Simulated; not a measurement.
# Bilayer T-TaSe2: surface electronic structure, part 2 of 2

Wanted: the bands by layer, the work function or ionisation potential, and valence spectra of bilayer T-TaSe2. The plain 1×1 cell leaves out the charge-density wave that the real sheet forms. Spin–orbit coupling is left out of the bands unless a step names it.

DFT, LDA, plane-wave PAW, default files, scalar-relativistic.

So far, work function, upper face (eV): step 3 (relaxing the atoms) 5.00.

### Step 4. Layer-resolved bands, DOS and potential (continued)

Maxima picked by a test of local sharpness, so broad peaks and shoulders can be missing; peaks within 0.45 eV of a curve's cut are left out. Valence peaks, by row:

```
photon energy (eV)  binding energy (eV)  height (% of the maximum within 13 eV)  main shell  its share (%)
              21.2                  3.5                                     100       Ta 5d          53.83
              21.2                 2.25                                   57.94       Se 4p          62.22
              21.2                  0.2                                   43.83       Ta 5d          80.74
              40.8                13.25                                   16.82       Ta 5d          63.29
              40.8                  3.5                                     100       Ta 5d          81.28
              40.8                 2.25                                   47.62       Ta 5d          69.08
              40.8                  0.2                                    56.9       Ta 5d          93.89
               150                13.25                                   94.19       Se 4s          95.56
               150                 3.55                                     100       Se 4p          76.57
               150                  2.2                                   70.92       Se 4p          84.79
               150                 0.25                                   27.01       Se 4p          53.04
              1487                13.25                                   55.51       Se 4s          86.71
              1487                 3.55                                     100       Se 4p          51.16
              1487                 2.25                                   60.51       Se 4p          65.84
              1487                  0.2                                   40.07       Ta 5d          74.16
              5415                13.25                                   98.77       Se 4s          91.35
              5415                 3.55                                     100       Ta 5d          47.96
              5415                 2.25                                   58.81       Se 4p          58.94
              5415                  0.2                                    41.9       Ta 5d          75.58
```

From the Fermi level. Table of planar mean, electrostatic potential by z:

| z (Å) | planar mean, electrostatic potential (eV) |
| --- | --- |
| 0 | 5.00 |
| 1 | 5.00 |
| 2 | 5.00 |
| 3 | 5.00 |
| 4 | 5.00 |
| 5 | 4.99 |
| 6 | 4.88 |
| 7 | 2.37 |
| 8 | -4.11 |
| 9 | -8.48 |
| 10 | -10.8 |
| 11 | -4.59 |
| 12 | 0.423 |
| 13 | -1.19 |
| 14 | -5.01 |
| 15 | -12.9 |
| 16 | -7.11 |
| 17 | -3.80 |
| 18 | 3.36 |
| 19 | 4.92 |
| 20 | 5.00 |
| 21 | 5.00 |
| 22 | 5.00 |
| 23 | 5.00 |
| 24 | 5.00 |

Shapes are the site's partial DOS without matrix elements, which overweights lines from ligand s bands. Table of intensity by emission energy less the core level's binding energy, zero at the Fermi level; read off at these points; values in % of the unpolarised maximum:

| emission energy less the core level's binding energy (eV) | Se K-beta valence | Se K-beta valence, E along x | Se K-beta valence, E along y | Se K-beta valence, E along z | Se L3-N1 | Ta L-beta5 |
| --- | --- | --- | --- | --- | --- | --- |
| -16.0 | 2.39 | 2.31 | 2.31 | 2.54 | 17.4 | 10.9 |
| -15.0 | 3.09 | 2.96 | 2.96 | 3.33 | 37.7 | 13.9 |
| -14.0 | 3.94 | 3.75 | 3.75 | 4.31 | 78.5 | 17.0 |
| -13.0 | 4.58 | 4.36 | 4.36 | 5.03 | 94.7 | 19.0 |
| -12.0 | 5.11 | 4.94 | 4.94 | 5.43 | 44.3 | 19.6 |
| -11.0 | 6.16 | 6.06 | 6.06 | 6.35 | 19.2 | 20.5 |
| -10.0 | 8.15 | 8.10 | 8.10 | 8.26 | 10.3 | 22.9 |
| -9.0 | 11.8 | 11.7 | 11.7 | 11.8 | 6.50 | 28.0 |
| -8.0 | 18.8 | 18.8 | 18.8 | 18.7 | 4.78 | 36.6 |
| -7.0 | 33.1 | 33.2 | 33.2 | 32.8 | 4.53 | 49.7 |
| -6.0 | 56.1 | 56.4 | 56.4 | 55.4 | 6.16 | 66.6 |
| -5.0 | 78.5 | 79.1 | 79.1 | 77.4 | 7.70 | 84.3 |
| -4.0 | 95.6 | 95.0 | 95.0 | 96.8 | 7.92 | 97.3 |
| -3.5 | 99.8 | 98.7 | 98.7 | 102 | 8.33 | 99.8 |
| -3.4 | 100.0 | 98.7 | 98.7 | 102 | 8.27 | 100.0 |
| -3.3 | 99.9 | 98.5 | 98.5 | 102 | 8.15 | 100.0 |
| -3.0 | 98.2 | 96.5 | 96.5 | 101 | 7.56 | 99.2 |
| -2.0 | 81.3 | 78.7 | 78.7 | 86.4 | 4.99 | 91.0 |
| -1.0 | 53.8 | 51.5 | 51.5 | 58.1 | 2.98 | 78.7 |
| 0.0 | 31.4 | 29.8 | 29.8 | 33.9 | 2.08 | 63.7 |
| 1.0 | 17.6 | 16.7 | 16.7 | 18.8 | 1.09 | 46.9 |

Sums over each group's atoms; left-over states aren't shared out by site. Site centres, by row:

```
       group  element  shell  occupied states  centre of occupied part (eV)  centre up to the window's top (eV)
     layer 1       Se     4s             1.81                        -12.48                              -12.27
     layer 1       Se     4p            4.294                        -3.504                              -2.802
     layer 2       Ta     6s           0.6226                        -8.816                              -6.932
     layer 2       Ta     5d            3.931                        -3.953                              -1.158
     layer 3       Se     4s            1.805                        -12.61                              -12.34
     layer 3       Se     4p            4.289                        -3.815                              -3.141
other layers       Se     4s            3.615                        -12.55                              -12.31
other layers       Se     4p            8.583                         -3.66                               -2.97
other layers       Ta     6s           0.6226                        -8.816                              -6.932
other layers       Ta     5d            3.931                        -3.953                              -1.158
```

Window up to 3.2 eV. Shell moments, by row:

```csv
element,shell,occupied states an atom,centre of occupied part (eV),rms width of occupied part (eV),centre up to the window's top (eV),rms width up to the window's top (eV)
Se,4s,1.808,-12.55,2.816,-12.31,3.362
Se,4p,4.292,-3.66,1.799,-2.97,2.455
Ta,6s,0.6226,-8.816,4.622,-6.932,5.873
Ta,6p*,0.251,-4.208,3.379,-1.756,4.086
Ta,5d,3.931,-3.953,3.271,-1.158,3.662
```

Broadened DOS, unweighted empty DOS against E, zero at the Fermi level; read off at these points:

```csv
E (eV),"broadened DOS, unweighted empty DOS (states/eV/cell)"
-0.93,4.4e-5
-0.72,0.00171
-0.62,0.00791
-0.42,0.0948
-0.23,0.535
-0.03,1.49
0.07,1.98
0.28,2.51
0.47,2.59
0.57,2.64
0.78,2.90
0.97,3.33
1.18,3.73
1.27,3.91
1.48,4.31
1.68,4.89
1.77,5.21
1.98,5.56
2.17,5.15
2.38,3.61
2.48,2.60
2.67,1.12
```

The spectra weight each projected shell by its atomic cross section (Dirac–Hartree–Slater) and angular factor, for unpolarised light with the analyser at 60° from the beam. Broadening, on top of any smearing of the DOS itself: a Gaussian of 0.2 eV and a Lorentzian of 0.2 eV plus 0.08 times the binding energy (full widths), Fermi edge at 300 K. Each atom is damped by exp[−depth/(λ cos θ)], θ = 0° from the normal, λ from the universal curve. The files freeze Ta 4f, so the spectra stop above those lines. Curves are cut 10 eV under the photon energy, above any shell that the free atom's threshold puts out of reach, or at the lower edge of the window: 11.2 eV at 21.2 eV, 16.9 eV at 40.8 eV, 16.9 eV at 150 eV, 16.9 eV at 1486.7 eV and 16.9 eV at 5414.7 eV. A star in tables and legends marks shells that hold the states left over by the projection (1.0 % of the filled ones), a stand-in for orbitals that the files don't project on. Dipole terms alone, which is rough above 3 keV; no background, satellites or final-state effects.

How the area divides among the shells (%):

```
shell  21.2 eV  40.8 eV  150 eV  1486.7 eV  5414.7 eV
Se 4s      0.0      4.2    40.5       26.7       41.0
Se 4p     50.4     19.0    48.9       40.1       28.6
Ta 6s      0.0      0.1     0.9        1.0        2.1
Ta 5d     49.4     76.6     9.7       32.1       28.0
```

Regions along c: top from 14.9 to 21.4 Å, middle from 11.2 to 13.6 Å. The middle region lies between layers and holds no atom.

States with weight above 0.08 nearest the zero at K of the zone, within the window kept, -6.6 to 3.4 eV (levels that the program groups as degenerate share a row):

```csv
E (eV),"weight, total","weight, top","weight, middle"
-5.12,1.00,0.30,0.11
-4.89,2.00,0.93,0.01
-3.64,1.00,0.33,0.20
-3.42,2.00,0.63,0.38
-3.15,2.00,0.57,0.39
-2.96,1.00,0.22,0.21
1.06,1.00,0.35,0.02
1.10,1.00,0.36,0.01
1.26,2.00,0.70,0.21
1.79,2.00,0.69,0.16
```

States with weight above 0.08 nearest the zero at Γ of the zone, within the window kept, -6.6 to 3.4 eV (levels that the program groups as degenerate share a row):

```csv
E (eV),"weight, total","weight, top","weight, middle"
-3.47,2.00,0.59,0.18
-3.40,2.00,0.63,0.14
-2.96,1.00,0.31,0.19
-1.33,1.00,0.30,0.19
-0.42,2.00,0.51,0.47
-0.18,2.00,0.50,0.40
0.03,2.00,0.67,0.03
0.06,2.00,0.65,0.04
0.20,1.00,0.33,0.08
0.84,1.00,0.23,0.26
```

States with weight above 0.08 nearest the zero at M of the zone, within the window kept, -6.6 to 3.4 eV (levels that the program groups as degenerate share a row):

| E (eV) | weight, total | weight, top | weight, middle |
| --- | --- | --- | --- |
| -3.09 | 1.00 | 0.36 | 0.16 |
| -2.08 | 1.00 | 0.31 | 0.20 |
| -1.89 | 1.00 | 0.31 | 0.18 |
| -1.47 | 1.00 | 0.26 | 0.17 |
| -1.09 | 1.00 | 0.34 | 0.06 |
| -0.85 | 1.00 | 0.23 | 0.22 |
| 1.97 | 1.00 | 0.41 | 0.00 |
| 1.97 | 1.00 | 0.41 | 0.00 |
| 2.44 | 1.00 | 0.38 | 0.01 |
| 2.45 | 1.00 | 0.37 | 0.01 |

The largest force component on a free atom is 0.128 eV/Å. The relaxation held a dispersion term that this run leaves out, so the two needn't agree; the term doesn't enter the levels. At the Fermi level the DOS is 3.69 states/eV a cell, and on the broadened curves Ta 5d holds 73 % of the total there.

### Step 5. A slab without images along the normal

Cutting the Coulomb interaction along the normal removes the images by another route.

input.yaml reads:

```yaml
crystal:
  lattice:
    - [3.5098476788, -3.0e-10, 0.0]
    - [-1.7549238391, 3.0396172534, 0.0]
    - [0.0, 0.0, 24.854616961]
  atoms:
    - { symbol: Se, position: [0.3333333333, 0.6666666667, 0.6787794625] }
    - { symbol: Ta, position: [0.0, 0.0, 0.6145729851] }
    - { symbol: Se, position: [0.6666666667, 0.3333333333, 0.550688804] }
    - { symbol: Se, position: [0.3333333333, 0.6666666667, 0.449311196] }
    - { symbol: Ta, position: [0.0, 0.0, 0.3854270149] }
    - { symbol: Se, position: [0.6666666667, 0.3333333333, 0.3212205375] }
  periodic: [true, true, false]
kpoints:
  mp_grid: { grid: [12, 12, 1] }
scf:
  occupations: { method: fermi_dirac, width: 0.05 }
  n_extra_bands: 8
hamiltonian:
  xc: lda
  pseudopotentials: { kind: paw }
output:
  forces: true
  write_potential: true
  volumetric_format: []
  dos:
    projected: true
    de: 0.05
    e_range: [-30, 12]
    method: { smearing: { sigma: 0.15, scheme: gaussian } }
```

The run is started by

```
dft run input.yaml --threads 4 --pin off --max-ram 8192MiB --backend cpu --events-out ev --progress --plain --runs-dir out
```

Elapsed: 8.6 s, on 4 threads of Arm Neoverse V2, shared host; peak memory 1 GiB; 33 s of CPU time.

This step gave:

- Fermi energy: -5.000 eV
- work function, upper face: 5.000 eV
- work function, lower face: 5.000 eV

This run's widths, added to any smearing of the DOS itself: Gaussian 0.6 eV, Lorentzian 0.1 eV plus 0.05 an eV of depth. Intensity against binding energy, zero at the Fermi level; values in % of the maximum within 13 eV:

| binding energy (eV) | 21.2 eV | 40.8 eV | 150 eV | 1486.7 eV | 9251.7 eV |
| --- | --- | --- | --- | --- | --- |
| -1 | 1.23 | 1.33 | 1.24 | 1.28 | 0.973 |
| 0 | 28.0 | 35.9 | 16.0 | 25.1 | 17.8 |
| 1 | 28.4 | 30.3 | 25.5 | 27.5 | 18.9 |
| 2 | 49.4 | 40.2 | 62.9 | 52.2 | 34.9 |
| 3 | 73.3 | 69.5 | 79.8 | 74.7 | 51.6 |
| 4 | 73.4 | 71.7 | 77.2 | 74.3 | 51.8 |
| 5 | 47.7 | 42.3 | 59.3 | 51.2 | 37.7 |
| 6 | 30.0 | 26.1 | 36.1 | 33.1 | 25.5 |
| 7 | 5.90 | 5.37 | 7.56 | 6.78 | 5.55 |
| 8 | 1.41 | 1.43 | 2.60 | 2.07 | 2.11 |
| 9 | 0.734 | 0.921 | 2.32 | 1.65 | 2.10 |
| 10 | 0.468 | 0.863 | 3.05 | 1.98 | 2.97 |
| 11 | 0.328 | 1.23 | 5.68 | 3.48 | 5.74 |
| 12 | - | 3.47 | 19.0 | 11.2 | 19.4 |
| 13 | - | 18.4 | 101 | 59.9 | 104 |
| 14 | - | 10.3 | 61.5 | 37.3 | 66.0 |
| 15 | - | 2.42 | 17.3 | 10.6 | 19.2 |
| 16 | - | 0.841 | 5.05 | 3.09 | 5.45 |

From the Fermi level. Planar mean, electrostatic potential against z:

z (Å), planar mean, electrostatic potential (eV) and a bar from the least value:
```
        0        5.0 ##############################
        1        5.0 ##############################
        2        5.0 ##############################
        3        5.0 ##############################
        4        5.0 ##############################
        5        5.0 ##############################
        6        4.9 ##############################
        7        2.4 ##########################
        8       -4.1 ###############
        9       -8.5 #######
       10      -10.8 ###
       11       -4.6 ##############
       12        0.4 ######################
       13       -1.2 ####################
       14       -5.0 #############
       15      -12.9 
       16       -7.1 ##########
       17       -3.8 ###############
       18        3.3 ###########################
       19        4.9 ##############################
       20        5.0 ##############################
       21        5.0 ##############################
       22        5.0 ##############################
       23        5.0 ##############################
       24        5.0 ##############################
       25        5.0 ##############################
       26        5.0 ##############################
       27        5.0 ##############################
       28        5.0 ##############################
       29        5.0 ##############################
       30        5.0 ##############################
       31        5.0 ##############################
       32        5.0 ##############################
       33        5.0 ##############################
       34        5.0 ##############################
       35        5.0 ##############################
       36        5.0 ##############################
       37        5.0 ##############################
       38        5.0 ##############################
       39        5.0 ##############################
       40        5.0 ##############################
       41        5.0 ##############################
```

Spectra as before, but with a recipe of its own (widths, and in some runs the light), which changes peak heights and what is resolved: Gaussian 0.6 eV, Lorentzian 0.1 eV plus 0.05 times the binding energy, unpolarised light, analyser at 54.7°, emission 45° from the normal, Fermi edge at 77 K; some photon energies differ too.

Side by side:

```
                               quantity  this run  base run  difference
         work function, upper face (eV)    5.0002         5      2.0e-4
         work function, lower face (eV)    5.0002         5      2.0e-4
DOS at the Fermi level (states/eV/cell)     3.693    3.6929      1.0e-4
```

The work function move by 0.00 eV at most against the base run, and the converged energy is the same to the last digits.

### Step 6. Other settings

This step: DFT, LDA, plane-wave PAW, default files, scalar-relativistic; changed: scf.occupations.method = "tetrahedron", basis.ecutrho_ratio = 8.

Some settings are changed to see whether the read-outs move.

Edit input.yaml of step 5 so:

```diff
@@ -12,3 +12,2 @@
     - { symbol: Se, position: [0.6666666667, 0.3333333333, 0.3212205375] }
-  periodic: [true, true, false]
 kpoints:
@@ -16,3 +15,3 @@
 scf:
-  occupations: { method: fermi_dirac, width: 0.05 }
+  occupations: { method: tetrahedron }
   n_extra_bands: 8
@@ -30 +29,3 @@
     method: { smearing: { sigma: 0.15, scheme: gaussian } }
+basis:
+  ecutrho_ratio: 8
```

The job ended after 5.4 s (4 threads; peak memory 0.86 GiB).

Numbers from this step:

- free energy: -40902.8471 eV
- Fermi energy: 3.197 eV
- DOS at the Fermi level: 3.700 states/eV/cell
- work function, upper face: 5.009 eV
- work function, lower face: 5.009 eV

The two runs compared:

| quantity | this run | base run | difference |
| --- | --- | --- | --- |
| work function, upper face (eV) | 5.0091 | 5 | 0.00910 |
| work function, lower face (eV) | 5.0091 | 5 | 0.00910 |
| DOS at the Fermi level (states/eV/cell) | 3.7003 | 3.6929 | 0.00740 |

The work function move by 0.01 eV at most against the base run, so this change doesn't matter for them.

### Step 7. Results

| Quantity | Value |
| --- | --- |
| work function | 5.00 eV |

**Reading.** The Fermi level of bilayer T-TaSe2 lies 5.00 eV below the vacuum. At 21.2 eV the valence spectrum has its highest listed peaks within 10.8 eV at 0.2 eV (Ta 5d), 2.2 eV (Se 4p) and 3.5 eV (Ta 5d). At 1486.7 eV the valence spectrum has its highest listed peaks within 13 eV at 0.2 eV (Ta 5d), 2.2 eV (Se 4p) and 3.5 eV (Se 4p). The shell named is the one with most of the intensity, cross sections included, not always the one with most states there. In the main run, from 1486.7 eV towards hard X-rays the Se 4s share grows by 14 points, as its cross section falls more slowly with photon energy than those of the shells it gains on. With Coulomb interaction cut along the normal, the work function stays within 0.02 eV. The structure comes from a computed Materials Project entry, not from a measurement. This material forms a charge-density wave below an ordering temperature, which the 1×1 cell can't hold. The in-plane lattice is the parent's, not this functional's own. Small or evenly spaced maxima in the DOS and spectra can be ripples of the k-mesh. Spin–orbit coupling is left out, which matters for the heavy atoms here.

[Logs are printed without paths, hosts, clocks, repeated set-up lines and the standing remarks that a program may print on its own settings, such as how far it seeks lower states.]

[Hosts, paths, dates, database ids (printed as entryN), source tags and the programs' standing remarks are cut or masked in the printed files.]

[Maps of the electrostatic potential energy from the program leave out the sawtooth potential of an applied field or a dipole correction, so their vacuum need not be flat; work functions include it.]
